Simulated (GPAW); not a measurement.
Entries from a set of simulations; values are calculated unless marked as measured.

```
! title: How InAs absorbs and reflects light
! method: DFT, LDA, plane-wave PAW (GPAW data sets), scalar-relativistic, RPA, optical limit (and 2 further levels or steps)
! program: GPAW 26.7.0
! settings of one run: response mesh 16×16×16, line width 0.15 eV, carrier damping 0.05 eV, local field cutoff 80 eV, cutoff 400 eV, RPA kernel
! cost: 3 runs, 2.6 min in all on 1 thread of Arm Neoverse V1, shared host (the runs of this entry)
! notes: The database entry behind the starting cell differs from later determinations by our own check (about 0.4 % short). GPAW’s carrier term has the form −ωp²/(ω + i·rate)², which damps like twice the rate and fails at low energy, so the curves leave the lowest energies out. The carriers’ damping of 0.05 eV is typed, not computed; it shapes the response at the lowest energies. Spin-orbit coupling is left out although heavy atoms are present.
! main peak of the optical conductivity above 1 eV, first axis: 4.10 eV
! centre of weight of the strongest loss peak in the window, first axis: 13.9 eV
CELL_PARAMETERS angstrom
0.00000 3.01800 3.01800
3.01800 0.00000 3.01800
3.01800 3.01800 0.00000
ATOMIC_POSITIONS crystal
In 0.00000 0.00000 0.00000
As 0.75000 0.75000 0.75000
```

[Machine, clock and banner lines and Python warnings are left out of the logs.]

[Logs are printed without paths, hosts, clocks, repeated set-up lines and the standing remarks that a program may print on its own settings, such as how far it seeks lower states.]

[Hosts, paths, dates, database ids (printed as entryN), source tags and the programs' standing remarks are cut or masked in the printed files.]
